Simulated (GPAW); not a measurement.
**NaYS2 (R-3m): G0W0 on several meshes in GPAW**

How does the mesh move the gap of NaYS2 (R-3m)?

Main program and level: GPAW 26.7.0; LDA and many-body steps on it, plane waves.

**1. Starting point**

The structure is trigonal, space group R-3m (No. 166). Conventional cell: a = 3.960 Å, b = 3.960 Å, c = 19.867 Å, α = 90.00°, β = 90.00°, γ = 120.00°. Nearest to Na lie 6 S at 2.91 Å. Nearest to Y lie 6 S at 2.74 Å. S has 3 Y at 2.74 Å and 3 Na at 2.91 Å nearest. Farther neighbours and most contacts between anions are not listed.

Structure file:

```cif
data_structure
_symmetry_space_group_name_H-M 'R-3m:H'
_symmetry_Int_Tables_number 166
_cell_length_a 3.9604
_cell_length_b 3.9604
_cell_length_c 19.8670
_cell_angle_alpha 90.000
_cell_angle_beta 90.000
_cell_angle_gamma 120.000
_cell_volume 269.86
loop_
_atom_site_label
_atom_site_type_symbol
_atom_site_symmetry_multiplicity
_atom_site_Wyckoff_symbol
_atom_site_fract_x
_atom_site_fract_y
_atom_site_fract_z
_atom_site_occupancy
Na1 Na 3 a 0.00000 0.00000 0.00000 1
Y1 Y 3 b 0.66667 0.33333 0.83333 1
S1 S 6 c 0.33333 0.66667 0.90927 1
```

The cell and positions come from the Crystallography Open Database and are kept as given unless a step says otherwise.

**2. Empty states on the mesh, 4×4×4 mesh, 214 bands**

This step: GPAW 26.7.0; DFT, LDA, plane waves, PAW.

The sums over transitions need many empty states on a uniform mesh; this step solves for them.

Input file run.py:

```python
import json
import numpy as np
from gpaw.mpi import world
from gpaw import GPAW

calc = GPAW('gs.gpw').fixed_density(kpts={'size': (4, 4, 4), 'gamma': True},
    parallel={'domain': 1, 'band': 1},
    txt='nscf.txt')
calc.diagonalize_full_hamiltonian(nbands=214)
calc.write('full.gpw', mode='all')
res = {}
kpts = calc.get_ibz_k_points()
res['kpts'] = kpts
res['eigenvalues'] = [calc.get_eigenvalues(kpt=k) for k in range(len(kpts))]
res['n_electrons'] = calc.get_number_of_electrons()

if world.rank == 0:
    with open('result.json', 'w') as f:
        json.dump(res, f, default=lambda x: x.tolist())
```

Run with:

```
mpirun -n 4 gpaw python run.py
```

Numbers of over 12 decimals in the logs are rounded to 6 here.

The log of the run:

```text
Diagonalizing LCAO Hamiltonian
Converting LCAO to pw mode
convergence criteria:
- Maximum integral of absolute [eigenst]ate change: 4e-08 eV^2 / valence electron
maximum number of iterations: 100

SCF iterations
|iter     |     time |      energy | eigst |  dens |
|iter:   1|  |             | +0.39 |       |
|iter:   2|  |             | -1.03 |       |
|iter:   3|  |             | -2.15 |       |
[...]
|iter:   8|  |             | -6.38 |       |
|iter:   9|  |             | -7.20 |       |
|iter:  10|  |             | -7.65c|       |
SCF steps: 10
  __  _  _
 | _ |_)|_||  |
 |__||  | ||/\| - 26.7.0

Input parameters:
  mode=PW(ecut=450.000000),
  convergence={'density': 1e-06, 'bands': -3},
  gpts=array([35, 35, 35]),
  kpts=MonkhorstPack(size=(4, 4, 4), gamma=True),
  maxiter=100,
  nbands=23,
  occupations=Occupations(name='fermi-dirac', width=0.001, fixmagmom=False),
  parallel={'domain': 1, 'band': 1},
  xc=XC(name='LDA')
Matrix size: 1951x1951
# Writing to full.gpw (mode='all')
  [... matrices ...]

timing:  # [seconds]
  Total: 33.791  # ━━━━━━━━━━━━━━━━━━━━━━━━━━━━━━━━━━━━━━━━━━━━━━━━━━━━━━━━━━
```

The job ended after 42 s (4 MPI ranks of Arm Neoverse V2, shared host; peak memory 2.1 GiB; 2.8 min of CPU time).

Numbers from this step:

| Item | Value |
| --- | --- |
| gap | 2.109 eV |
| k of the valence top | 0, 0, 0 |
| k of the conduction bottom | 0.5, 0.5, 0 |
| least direct gap | 2.931 eV |
| k points computed | 13 |
| lowest point of the top converged band, above the valence top | 89.0631 eV |

On this mesh the gap is 2.109 eV.

**3. 4×4×4**

G0W0 replaces the xc potential by the self-energy, built once from these orbitals. Only a window of levels is corrected, while the sums run over the empty bands that the input names.

This step: G0W0 on LDA, plane waves, PAW.

Input file run.py:

```python
import json
import numpy as np
from gpaw.mpi import world
from gpaw.response.g0w0 import G0W0

gw = G0W0('full.gpw',
    filename='gw',
    kpts=[0, 10],
    bands=(13, 17),
    ecut=60,
    nbands=94,
    integrate_gamma='WS',
    ppa=True)
gw.calculate()
res = {mode: {k: v for k, v in r.items() if k != 'sigma_eskwn'}
       for mode, r in gw.all_results.items()}

if world.rank == 0:
    with open('result.json', 'w') as f:
        json.dump(res, f, default=lambda x: x.tolist())
```

Run with:

```
mpirun -n 4 gpaw python run.py
```

The log of the run:

```text
Using integrator: PointIntegrator
FrequencyGridDescriptor(from 0.000+0.000j to 0.000+27.211j eV, 2 points)
Nonperiodic BCs:  [False False False]
Using integrator: PointIntegrator
FrequencyGridDescriptor(from 0.000+0.000j to 0.000+27.211j eV, 2 points)
Nonperiodic BCs:  [False False False]
  ___  _ _ _
 |   || | | |
 | | || | | |
 |__ ||_____|
 |___|

BZ k-points: Symmetries present (total): 12

  [... matrices ...]
64 k-points: 4 x 4 x 4 Monkhorst-Pack grid + [1/8,1/8,1/8]
13 k-points in the irreducible part of the Brillouin zone
       k-points in crystal coordinates                weights
   0:     0.00000000    0.00000000    0.00000000          1/64
   1:     0.25000000    0.00000000   -0.25000000          6/64
   2:     0.25000000    0.00000000    0.00000000          6/64
   3:     0.25000000    0.25000000   -0.25000000          6/64
   4:     0.25000000    0.25000000    0.00000000          6/64
   5:     0.25000000    0.25000000    0.25000000          2/64
   6:     0.50000000    0.00000000    0.00000000          3/64
   7:     0.50000000    0.25000000   -0.25000000          6/64
   8:     0.50000000    0.25000000    0.00000000         12/64
   9:     0.50000000    0.25000000    0.25000000          6/64
          ...
  12:     0.50000000    0.50000000    0.50000000          1/64

Distributing spins, k-points and bands (1 x 2 x 4) over 4 processes
Number of blocks: 1

Quasi particle states:
k-points (IBZ indices): [0, 10]
Band range: (13, 17)
  [... matrices ...]
Computational parameters:
Plane wave cut-off: 60 eV
Number of bands: 94
Coulomb cutoff: None
Broadening: 0.1 eV

fxc modes: GW
Kernel: RPA
Using Godby-Needs plasmon-pole approximation:
  Fitting energy: i*E0, E0 = 1.000 Hartree
Summing all q:

Calculating screened Coulomb potential
No Coulomb truncation
FrequencyGridDescriptor(from 0.000+0.000j to 0.000+27.211j eV, 2 points)
Removing empty qpoint cache files...

Calculating chi0 body with:
    Ground state adapter containing:
    Number of spins: 1
    Number of kpoints: 64
    Number of irreducible kpoints: 13
    Number of completely occupied states: 15
    Number of partially occupied states: 15
    Occupied states memory: 9.813309 M / cpu

    Linear response parametrization:
    q_c: [0.0, 0.0, 0.0]
    Number of frequency points: 2
    Planewave cutoff: 60.0
    Number of bands: 94
    Number of planewaves: 105
    Broadening (eta): 1e-06
    comm.size: 4
    kncomm.size: 4
    blockcomm.size: 1

    Memory estimate of potentially large arrays:
        chi0_wGG: 0.336456 M / cpu
Integrating chi0 body.

Symmetries of q_c:
    Direct symmetries (Uq -> q): 12
    Indirect symmetries (TUq -> q): 0
In total 12 allowed symmetries.

  [... matrices ...]
13 groups of equivalent kpoints. 79.6875% reduction.

Integral kind: response function
Integrating chi0 head and wings.

Symmetries of q_c:
    Direct symmetries (Uq -> q): 12
    Indirect symmetries (TUq -> q): 0
In total 12 allowed symmetries.

  [... matrices ...]
13 groups of equivalent kpoints. 79.6875% reduction.

Integral kind: response function wings

Calculating chi0 body with:
    Ground state adapter containing:
    Number of spins: 1
    Number of kpoints: 64
    Number of irreducible kpoints: 13
    Number of completely occupied states: 15
    Number of partially occupied states: 15
    Occupied states memory: 9.813309 M / cpu

[... the further q-points ...]

Results:
f:      Occupation numbers
eps:     KS-eigenvalues [eV]
vxc:     KS vxc [eV]
exx:     Exact exchange [eV]
sigma:   Self-energies [eV]
dsigma:  Self-energy derivatives
Z:       Renormalization factors
qp:      QP-energies [eV]

k-point 0 (0): (0.000, 0.000, 0.000)                GW
band       f     eps     vxc     exx   sigma  dsigma       Z      qp
                                                                   GW
  13   1.000   3.468 -15.483 -18.123   2.216  -0.271   0.787   3.134
  14   1.000   3.468 -15.483 -18.123   2.216  -0.271   0.787   3.134
  15   0.000   6.825 -13.738  -7.838  -4.056  -0.236   0.809   8.317
  16   0.000   6.825 -13.738  -7.838  -4.056  -0.236   0.809   8.317

k-point 1 (10): (0.500, 0.500, 0.000)                GW
band       f     eps     vxc     exx   sigma  dsigma       Z      qp
                                                                   GW
  13   1.000   2.598 -14.623 -17.630   2.413  -0.277   0.783   2.132
  14   1.000   2.645 -14.869 -17.904   2.443  -0.275   0.784   2.181
  15   0.000   5.576 -11.888  -7.041  -3.485  -0.226   0.816   6.688
  16   0.000   8.537 -14.288  -8.053  -4.296  -0.246   0.803  10.094
```

It took 1.9 min on 4 MPI ranks; peak memory 2.1 GiB; 7.7 min of CPU time.

Numbers from this step:

- G0W0 gap on the points computed: 3.554 eV
- least direct G0W0 gap on the computed points: 4.507 eV
- Z at the valence top: 0.7869
- Z at the conduction bottom: 0.8158
- starting gap on the mesh: 2.109 eV
- k of the valence top: 0, 0, 0
- k of the conduction bottom: 0.5, 0.5, 0

The gap on the mesh goes from 2.11 eV to 3.55 eV, a correction of +1.44 eV.

**4. Empty states on the mesh, 2×2×2 mesh, 104 bands**

This step: DFT, LDA, plane waves, PAW.

Input file run.py:

```python
import json
import numpy as np
from gpaw.mpi import world
from gpaw import GPAW

calc = GPAW('gs.gpw').fixed_density(kpts={'size': (2, 2, 2), 'gamma': True},
    nbands=121,
    convergence={'bands': 104},
    txt='nscf.txt')
calc.write('full.gpw', mode='all')
res = {}
kpts = calc.get_ibz_k_points()
res['kpts'] = kpts
res['eigenvalues'] = [calc.get_eigenvalues(kpt=k) for k in range(len(kpts))]
res['n_electrons'] = calc.get_number_of_electrons()

if world.rank == 0:
    with open('result.json', 'w') as f:
        json.dump(res, f, default=lambda x: x.tolist())
```

Run with:

```
mpirun -n 4 gpaw python run.py
```

The log of the run:

```text
Diagonalizing LCAO Hamiltonian
Converting LCAO to pw mode
convergence criteria:
- Maximum integral of absolute [eigenst]ate change: 4e-08 eV^2 / valence electron
maximum number of iterations: 100

SCF iterations
|iter     |     time |      energy | eigst |  dens |
|iter:   1|  |             | +3.90 |       |
|iter:   2|  |             | +2.68 |       |
|iter:   3|  |             | +1.51 |       |
[...]
|iter:  13|  |             | -6.89 |       |
|iter:  14|  |             | -7.32 |       |
|iter:  15|  |             | -7.71c|       |
SCF steps: 15
  __  _  _
 | _ |_)|_||  |
 |__||  | ||/\| - 26.7.0

Input parameters:
  mode=PW(ecut=450.000000),
  convergence={'bands': 104},
  gpts=array([35, 35, 35]),
  kpts=MonkhorstPack(size=(2, 2, 2), gamma=True),
  maxiter=100,
  nbands=121,
  occupations=Occupations(name='fermi-dirac', width=0.001, fixmagmom=False),
  parallel={},
  xc=XC(name='LDA')
# Writing to full.gpw (mode='all')
  [... matrices ...]

timing:  # [seconds]
  Total: 0.025  # ━━━━━━━━━━━━━━━━━━━━━━━━━━━━━━━━━━━━━━━━━━━━━━━━━━━━━━━━━━━
```

Wall time 14 s (4 MPI ranks); peak memory 0.96 GiB; 56 s of CPU time.

This step gave:

| Quantity | Value |
| --- | --- |
| gap | 2.109 eV |
| k of the valence top | 0, 0, 0 |
| k of the conduction bottom | 0.5, 0.5, 0 |
| least direct gap | 2.931 eV |
| k points computed | 4 |
| lowest point of the top converged band, above the valence top | 47.87 eV |

On this mesh the gap is 2.109 eV.

**5. 2×2×2**

This step: G0W0 on LDA, plane waves, PAW.

Input file run.py:

```python
import json
import numpy as np
from gpaw.mpi import world
from gpaw.response.g0w0 import G0W0

gw = G0W0('full.gpw',
    filename='gw',
    kpts=[0, 2],
    bands=(13, 17),
    ecut=60,
    nbands=94,
    integrate_gamma='WS',
    ppa=True)
gw.calculate()
res = {mode: {k: v for k, v in r.items() if k != 'sigma_eskwn'}
       for mode, r in gw.all_results.items()}

if world.rank == 0:
    with open('result.json', 'w') as f:
        json.dump(res, f, default=lambda x: x.tolist())
```

Run with:

```
mpirun -n 4 gpaw python run.py
```

The log of the run:

```text
Using integrator: PointIntegrator
FrequencyGridDescriptor(from 0.000+0.000j to 0.000+27.211j eV, 2 points)
Nonperiodic BCs:  [False False False]
Using integrator: PointIntegrator
FrequencyGridDescriptor(from 0.000+0.000j to 0.000+27.211j eV, 2 points)
Nonperiodic BCs:  [False False False]
  ___  _ _ _
 |   || | | |
 | | || | | |
 |__ ||_____|
 |___|

BZ k-points: Symmetries present (total): 12

  [... matrices ...]
8 k-points: 2 x 2 x 2 Monkhorst-Pack grid + [1/4,1/4,1/4]
4 k-points in the irreducible part of the Brillouin zone
       k-points in crystal coordinates                weights
   0:     0.00000000    0.00000000    0.00000000          1/8
   1:     0.50000000    0.00000000    0.00000000          3/8
   2:     0.50000000    0.50000000    0.00000000          3/8
   3:     0.50000000    0.50000000    0.50000000          1/8

Distributing spins, k-points and bands (1 x 2 x 4) over 4 processes
Number of blocks: 1

Quasi particle states:
k-points (IBZ indices): [0, 2]
Band range: (13, 17)
  [... matrices ...]
Computational parameters:
Plane wave cut-off: 60 eV
Number of bands: 94
Coulomb cutoff: None
Broadening: 0.1 eV

fxc modes: GW
Kernel: RPA
Using Godby-Needs plasmon-pole approximation:
  Fitting energy: i*E0, E0 = 1.000 Hartree
Summing all q:

Calculating screened Coulomb potential
No Coulomb truncation
FrequencyGridDescriptor(from 0.000+0.000j to 0.000+27.211j eV, 2 points)
Removing empty qpoint cache files...

Calculating chi0 body with:
    Ground state adapter containing:
    Number of spins: 1
    Number of kpoints: 8
    Number of irreducible kpoints: 4
    Number of completely occupied states: 15
    Number of partially occupied states: 15
    Occupied states memory: 9.813309 M / cpu

    Linear response parametrization:
    q_c: [0.0, 0.0, 0.0]
    Number of frequency points: 2
    Planewave cutoff: 60.0
    Number of bands: 94
    Number of planewaves: 105
    Broadening (eta): 1e-06
    comm.size: 4
    kncomm.size: 4
    blockcomm.size: 1

    Memory estimate of potentially large arrays:
        chi0_wGG: 0.336456 M / cpu
Integrating chi0 body.

Symmetries of q_c:
    Direct symmetries (Uq -> q): 12
    Indirect symmetries (TUq -> q): 0
In total 12 allowed symmetries.

  [... matrices ...]
4 groups of equivalent kpoints. 50.0% reduction.

Integral kind: response function
Integrating chi0 head and wings.

Symmetries of q_c:
    Direct symmetries (Uq -> q): 12
    Indirect symmetries (TUq -> q): 0
In total 12 allowed symmetries.

  [... matrices ...]
4 groups of equivalent kpoints. 50.0% reduction.

Integral kind: response function wings

Calculating chi0 body with:
    Ground state adapter containing:
    Number of spins: 1
    Number of kpoints: 8
    Number of irreducible kpoints: 4
    Number of completely occupied states: 15
    Number of partially occupied states: 15
    Occupied states memory: 9.813309 M / cpu

    Linear response parametrization:
[... the further q-points ...]

Results:
f:      Occupation numbers
eps:     KS-eigenvalues [eV]
vxc:     KS vxc [eV]
exx:     Exact exchange [eV]
sigma:   Self-energies [eV]
dsigma:  Self-energy derivatives
Z:       Renormalization factors
qp:      QP-energies [eV]

k-point 0 (0): (0.000, 0.000, 0.000)                GW
band       f     eps     vxc     exx   sigma  dsigma       Z      qp
                                                                   GW
  13   1.000   3.468 -15.483 -18.557   2.556  -0.274   0.785   3.061
  14   1.000   3.468 -15.483 -18.557   2.555  -0.274   0.785   3.060
  15   0.000   6.825 -13.738  -7.646  -4.228  -0.240   0.806   8.328
[...]
k-point 1 (2): (0.500, 0.500, 0.000)                GW
band       f     eps     vxc     exx   sigma  dsigma       Z      qp
                                                                   GW
[...]
15   0.000   5.576 -11.888  -6.783  -3.706  -0.229   0.813   6.714
  16   0.000   8.537 -14.288  -7.969  -4.400  -0.249   0.801  10.074
```

Run time: 11 s. Hardware: 4 MPI ranks; peak memory 1.4 GiB.

This step gave:

```
G0W0 gap on the points computed              : 3.653 eV
least direct G0W0 gap on the computed points : 4.570 eV
Z at the valence top                         : 0.7849
Z at the conduction bottom                   : 0.8133
starting gap on the mesh                     : 2.109 eV
k of the valence top                         : 0, 0, 0
k of the conduction bottom                   : 0.5, 0.5, 0
```

Against G0W0 in GPAW (4×4×4 mesh, 94 bands, screening to 60 eV, Godby-Needs plasmon pole), the gap moves by +0.100 eV.

**6. Side by side**

Times are wall times on 4 MPI ranks of Arm Neoverse V2, shared host, good to a factor of about two.

| run | mesh | bands | screening cutoff (eV) | DFT gap (eV) | gap on the mesh (eV) | direct (eV) | time |
| --- | --- | --- | --- | --- | --- | --- | --- |
| 4×4×4 | 4×4×4 | 94 | 60 | 2.109 | 3.554 | 4.507 | 1.9 min |
| 2×2×2 | 2×2×2 | 94 | 60 | 2.109 | 3.653 | 4.570 | 11 s |

**7. Summary of results**

```yaml
4x4x4: 3.554 eV
2x2x2: 3.653 eV
known_limits: not at the basis limit; no spin-orbit coupling; coarse k mesh
```

In words: 2×2×2: +0.100 eV against 4×4×4. Bands and cutoff are finite, so the gap is not at the basis limit. The miss can reach some tenths of an eV and take either sign; the mesh is an error of its own. These stock PAW sets were not made for GW. In the G0W0 runs levels were corrected at 2 k points alone, so a gap called «on the mesh» is the least over those, and an edge elsewhere would be missed. The many-body steps are scalar-relativistic: spin-orbit coupling is not in them.

[Paths, hosts, dates, memory and timing lines, banners, echoed tables and standing remarks are left out of the program output.]

[Logs are printed without paths, hosts, clocks, repeated set-up lines and the standing remarks that a program may print on its own settings, such as how far it seeks lower states.]

[Runs of the session that timed out or met a known fault of the program may be left out.]

[Hosts, paths, dates, database ids (printed as entryN), source tags and the programs' standing remarks are cut or masked in the printed files.]
